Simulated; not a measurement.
**Band gap of InSe (R3m) from density functionals to GW**

Aim: the gap of InSe (R3m) at several levels of theory on one structure, with the time that each takes.

Calculated with an electronic-structure code; density functionals, hybrids and G0W0, plane waves, PAW.

This is a report of a sequence of runs, with most program output left out.

The database entry behind the starting cell differs from later determinations by our own check (c about 1.5 % long), so it need not match the best structure at ambient conditions.

In doubt: masses and optical values from hybrid runs of this build are listed as unsure (step 8), which bears on the screening that GW takes from such a start.

## 1. The structure

Symmetry: R3m, No. 160, trigonal system. Conventional cell: a = 4.000 Å, b = 4.000 Å, c = 25.320 Å, α = 90.00°, β = 90.00°, γ = 120.00°. Nearest to In lie 3 Se at 2.64 Å and 1 In at 2.82 Å. In has 3 Se at 2.63 Å and 1 In at 2.82 Å nearest. Nearest to Se lie 3 In at 2.64 Å. Nearest to Se lie 3 In at 2.63 Å. Farther neighbours and most contacts between anions are not listed.

The cell and positions come from the Crystallography Open Database and are kept as given unless a step says otherwise. The default PAW set here is soft_2. Its files were made with PBE.

## 2. LDA on the 6×6×6 mesh

This step: DFT, LDA, plane waves, PAW.

Input file input.yaml:

```yaml
crystal:
  lattice:
    - [2.0, 1.1547005384, 8.44]
    - [-2.0, 1.1547005384, 8.44]
    - [0.0, -2.3094010768, 8.44]
  atoms:
    - { symbol: In, position: [0.0, 0.0, 0.0] }
    - { symbol: In, position: [0.1114, 0.1114, 0.1114] }
    - { symbol: Se, position: [0.6165, 0.6165, 0.6165] }
    - { symbol: Se, position: [0.8281, 0.8281, 0.8281] }
kpoints:
  mp_grid: { grid: [6, 6, 6] }
  band_path:
    path:
      - [0.0, 0.0, 0.0]
      - [-0.5, -0.5, -0.5]
      - [-0.5, -0.17914517, -0.82085483]
      - [-0.17914517, 0.17914517, -0.5]
      - [0.0, 0.0, -0.5]
      - [0.0, 0.33957259, -0.33957259]
      - [-0.33957259, 0.0, -0.66042741]
      - [-0.5, 0.0, -0.5]
    npoints: 1
hamiltonian:
  xc: lda
scf:
  occupations: { method: fixed }
  n_extra_bands: 5
output:
  eigenvalues: true
  write_density: true
  write_potential: true
  elf: true
  volumetric_format: npy
```

On the command line:

```sh
> dft run input.yaml --threads 3 --pin off --max-ram 92160MiB --backend cuda --events-out ev --progress --plain --runs-dir out --devices 1 --max-vram 13GiB  # rebuilt from the run's record
```

Run time: 7.4 s. Hardware: 1 × NVIDIA H100 80GB HBM3 (shared by 6 runs) with 3 threads of AMD EPYC 7R13 (Zen 3), shared host; peak memory 0.97 GiB.

This step gave:

```yaml
gap: 0.2153 eV
valence_top_at: T
conduction_bottom_at: T
least_direct_gap: 0.2153 eV
```

The gap is direct, at (-0.500, -0.500, -0.500).

## 3. r2SCAN on the 6×6×6 mesh

This step: DFT, r2SCAN, plane waves, PAW.

input.yaml, the sections that differ from step 2:

```yaml
kpoints:
  mp_grid: { grid: [6, 6, 6] }
  band_path:
    path:
      - [[0.0, 0.0, 0.0], [-0.5, -0.5, -0.5], [-0.5, -0.17914517, -0.82085483]]
      - [[-0.17914517, 0.17914517, -0.5], [0.0, 0.0, -0.5], [0.0, 0.0, 0.0], [0.0, 0.33957259, -0.33957259]]
      - [[-0.33957259, 0.0, -0.66042741], [-0.5, 0.0, -0.5], [0.0, 0.0, 0.0]]
    npoints: 10
hamiltonian:
  xc: r2scan
scf:
  occupations: { method: fermi_dirac, width: 0.02 }
  n_extra_bands: 5
# crystal, output: as in step 2
```

Elapsed: 6.8 s, on 1 × NVIDIA H100 80GB HBM3 (shared by 6 runs) with 3 threads; peak memory 1.1 GiB.

This step gave:

```
filled bands         : 29
gap                  : 0.8669 eV
valence top at       : T
conduction bottom at : T
least direct gap     : 0.8669 eV
```

The gap stands +0.65 eV against LDA.

## 4. r2SCAN+SOC on the 6×6×6 mesh

The many-body steps leave out spin-orbit coupling, so its effect is taken from a two-component run, with twice the bands.

This step: DFT, r2SCAN with spin-orbit coupling, plane waves, PAW.

input.yaml, the sections that differ from step 3:

```yaml
kpoints:
  mp_grid: { grid: [6, 6, 6] }
  band_path:
    path:
      - [0.0, 0.0, 0.0]
      - [-0.5, -0.5, -0.5]
      - [-0.5, -0.17914517, -0.82085483]
      - [-0.17914517, 0.17914517, -0.5]
      - [0.0, 0.0, -0.5]
      - [0.0, 0.33957259, -0.33957259]
      - [-0.33957259, 0.0, -0.66042741]
      - [-0.5, 0.0, -0.5]
    npoints: 1
scf:
  occupations: { method: fermi_dirac, width: 0.02 }
  n_extra_bands: 10
magnetization:
  noncollinear: true
  spin_orbit: true
output:
  eigenvalues: true
# crystal, hamiltonian: as in step 3
```

Wall time 14 s (1 × NVIDIA H100 80GB HBM3 (shared by 6 runs) with 3 threads); peak memory 1.2 GiB.

This step gave:

- gap: 0.8450 eV
- valence top at: T
- conduction bottom at: T
- least direct gap: 0.8450 eV

The gap stands −0.02 eV against r2SCAN.

## 5. HSE06 on the 4×4×4 mesh

HSE06 mixes in a quarter of exact exchange at short range. Exchange couples all pairs of k points, which makes a full band path dear, so levels are read on the mesh and at chosen points.

This step: DFT, HSE06, plane waves, PAW.

input.yaml, as its differences from that of step 4:

```diff
@@ -11,3 +11,3 @@
 kpoints:
-  mp_grid: { grid: [6, 6, 6] }
+  mp_grid: { grid: [4, 4, 4] }
   band_path:
@@ -24,9 +24,6 @@
 hamiltonian:
-  xc: r2scan
+  xc: hse06
 scf:
-  occupations: { method: fermi_dirac, width: 0.02 }
-  n_extra_bands: 10
-magnetization:
-  noncollinear: true
-  spin_orbit: true
+  occupations: { method: fixed }
+  n_extra_bands: 5
 output:
```

Run time: 23 s. Hardware: 1 × NVIDIA H100 80GB HBM3 (shared by 6 runs) with 3 threads; peak memory 1.6 GiB.

Numbers from this step:

```
gap                  : 1.183 eV
valence top at       : T
conduction bottom at : T
least direct gap     : 1.183 eV
```

The gap stands +0.97 eV against LDA.

## 6. PBE0 on the 4×4×4 mesh

PBE0 keeps its quarter of exact exchange at all distances, which suits crystals with ε∞ near 4 best.

This step: DFT, PBE0, plane waves, PAW.

input.yaml, as its differences from that of step 5:

```diff
@@ -24,3 +24,3 @@
 hamiltonian:
-  xc: hse06
+  xc: pbe0
 scf:
```

Elapsed: 26 s, on 1 × NVIDIA H100 80GB HBM3 (shared by 6 runs) with 3 threads; peak memory 1.6 GiB.

Numbers from this step:

| Item | Value |
| --- | --- |
| gap | 1.779 eV |
| valence top at | T |
| conduction bottom at | T |
| least direct gap | 1.779 eV |

The gap stands +1.56 eV against LDA.

## 7. G0W0@r2SCAN, 4×4×4 mesh, 751 empty bands, screening to 200 eV

Now the one-shot GW correction: screening in the RPA, then the self-energy of the levels asked for.

This step: G0W0 on r2SCAN, plane waves, PAW.

Input file input.yaml:

```yaml
crystal:
  lattice:
    - [2.0, 1.1547005384, 8.44]
    - [-2.0, 1.1547005384, 8.44]
    - [0.0, -2.3094010768, 8.44]
  atoms:
    - { symbol: In, position: [0.0, 0.0, 0.0] }
    - { symbol: In, position: [0.1114, 0.1114, 0.1114] }
    - { symbol: Se, position: [0.6165, 0.6165, 0.6165] }
    - { symbol: Se, position: [0.8281, 0.8281, 0.8281] }
kpoints:
  mp_grid: { grid: [4, 4, 4] }
hamiltonian:
  xc: r2scan
scf:
  occupations: { method: fixed }
gw:
  n_empty_bands: 751
  ecut_chi: 200.0
  qp_bands: [v2, c2]
  qp_kpoints: band_edges
  screening: { model: contour_deformation }
```

It took 1.8 min on 1 × NVIDIA H100 80GB HBM3 (shared by 6 runs) with 3 threads; peak memory 3.6 GiB; 3.2 min of CPU time.

Numbers from this step:

* bands summed: 780
* RPA ε∞ on this mesh (eigenvalues): 7.958, 7.958, 10.50
* plane waves in the screening matrix: 733
* G0W0 gap on the mesh: 1.370 eV
* k of the valence top: -0.5, -0.5, -0.5
* k of the conduction bottom: -0.5, -0.5, -0.5
* starting gap on the mesh: 0.8639 eV
* least direct G0W0 gap on the computed points: 1.370 eV

The gap on the mesh goes from 0.86 eV to 1.37 eV, a correction of +0.51 eV. Between the two edge states, bare exchange in place of the xc potential would open the gap by 4.67 eV, and correlation takes back 4.17 eV.

## 8. G0W0@HSE06, 4×4×4 mesh, 349 empty bands, screening to 120 eV

One-shot GW remembers its start. Another functional's orbitals and levels show by how much. Bands and cutoff are not those of the step before, so part of the change comes from them.

This step: G0W0 on HSE06, plane waves, PAW.

input.yaml, as its differences from that of step 7:

```diff
@@ -13,3 +13,3 @@
 hamiltonian:
-  xc: r2scan
+  xc: hse06
 scf:
@@ -17,4 +17,4 @@
 gw:
-  n_empty_bands: 751
-  ecut_chi: 200.0
+  n_empty_bands: 349
+  ecut_chi: 120
   qp_bands: [v2, c2]
```

The job ended after 1.9 min (1 × NVIDIA H100 80GB HBM3 (shared by 6 runs) with 3 threads; peak memory 2.1 GiB).

This step gave:

```yaml
bands_summed: 378
rpa_eps_infinity_on_this_mesh_eigenvalues: 7.032, 7.032, 7.452
plane_waves_in_the_screening_matrix: 363
g0w0_gap_on_the_mesh: 1.540 eV
k_of_the_valence_top: -0.5, -0.5, -0.5
k_of_the_conduction_bottom: -0.5, -0.5, -0.5
starting_gap_on_the_mesh: 1.183 eV
least_direct_g0w0_gap_on_the_computed_points: 1.540 eV
```

Against the run with 4×4×4 mesh, 751 empty bands, screening to 200 eV on r2SCAN, the gap moves by +0.17 eV, while the start moved by +0.32 eV.

## 9. G0W0@LDA, 4×4×4 mesh, 349 empty bands, screening to 120 eV

This step: G0W0 on LDA, plane waves, PAW.

input.yaml, as its differences from that of step 8:

```diff
@@ -13,3 +13,3 @@
 hamiltonian:
-  xc: hse06
+  xc: lda
 scf:
```

Run time: 34 s. Hardware: 1 × NVIDIA H100 80GB HBM3 (shared by 6 runs) with 3 threads; peak memory 1.6 GiB.

Numbers from this step:

```yaml
bands_summed: 378
rpa_eps_infinity_on_this_mesh_eigenvalues: 11.21, 11.21, 309.3
plane_waves_in_the_screening_matrix: 363
g0w0_gap_on_the_mesh: 0.8141 eV
k_of_the_valence_top: -0.5, -0.5, -0.5
k_of_the_conduction_bottom: -0.5, -0.5, -0.5
starting_gap_on_the_mesh: 0.2102 eV
least_direct_g0w0_gap_on_the_computed_points: 0.8141 eV
```

Against the run with 4×4×4 mesh, 349 empty bands, screening to 120 eV on HSE06, the gap moves by −0.73 eV, while the start moved by −0.97 eV.

## 10. All levels together

Times are wall times on 1 × NVIDIA H100 80GB HBM3 (shared by 6 runs) with 3 threads of AMD EPYC 7R13 (Zen 3), shared host, good to a factor of about two. G0W0 rows are gaps on the mesh, lowered by the amount that the mesh misses the start's edges, a rough step that assumes the same correction there, and left as they are where G0W0 moved an edge. Each GW time includes its own self-consistent start, and the row with a band path holds that path's cost.

```csv
level,mesh,"empty bands, cutoff",gap (eV),least direct gap (eV),time
LDA,6×6×6,-,0.22,0.22,7.4 s
r2SCAN,6×6×6,-,0.87,0.87,6.8 s
r2SCAN+SOC,6×6×6,-,0.85,0.85,14 s
HSE06,4×4×4,-,1.18,1.18,23 s
PBE0,4×4×4,-,1.78,1.78,26 s
G0W0@r2SCAN,4×4×4,"751, 200 eV",1.37,-,1.8 min
G0W0@HSE06,4×4×4,"349, 120 eV",1.54,-,1.9 min
G0W0@LDA,4×4×4,"349, 120 eV",0.81,-,34 s
```

## 11. What came out

| Property | Result |
| --- | --- |
| LDA | 0.22 eV |
| r2SCAN | 0.87 eV |
| r2SCAN+SOC | 0.85 eV |
| HSE06 | 1.18 eV |
| PBE0 | 1.78 eV |
| G0W0@r2SCAN | 1.37 eV (780 bands) |
| G0W0@HSE06 | 1.54 eV (378 bands) |
| G0W0@LDA | 0.81 eV (378 bands) |
| how G0W0 is read | gap on the mesh, lowered by the amount that the mesh misses the start's edges, a rough step that assumes the same correction there |
| known limits | not at the basis limit; screening runs away on this mesh; no spin-orbit coupling |

What this shows: The lowest rung within 0.25 eV of G0W0@r2SCAN is HSE06 (1.18 eV), though that yardstick moves with the start of G0W0. Of the functionals, HSE06 lies nearest G0W0@r2SCAN (−0.19 eV), at 0.21 times its time. The G0W0 values span 0.73 eV over their starting points, which themselves span 0.97 eV. PBE0 lies 0.60 eV above HSE06, from the long-range exchange that HSE06 screens away. Spin-orbit coupling changes the r2SCAN gap by −0.02 eV; only rows marked SOC hold it. The G0W0 rows differ in bands and cutoff, so their differences hold a basis part of either sign. Bands and cutoff are finite, so the gap is not at the basis limit. The miss can reach some tenths of an eV and take either sign; the mesh is an error of its own. For the LDA start: On this mesh the RPA ε∞ passes 90, more than nearly any semiconductor shows; a coarse mesh does this where one point with a narrow direct gap carries much weight. The screening is then too strong, and the G0W0 gap should not be taken as the material's. The program marks a band-edge row as in doubt, so the gap is less sure than its digits.

[Paths, hosts, dates, memory and timing lines, banners, echoed tables and standing remarks are left out of the program output.]

[Logs are printed without paths, hosts, clocks, repeated set-up lines and the standing remarks that a program may print on its own settings, such as how far it seeks lower states.]

[Runs of the session that timed out or met a known fault of the program may be left out.]

[Cells called generated may have been cut or substituted from an entry of the Crystallography Open Database or the Materials Project.]

[Hosts, paths, dates, database ids (printed as entryN), source tags and the programs' standing remarks are cut or masked in the printed files.]
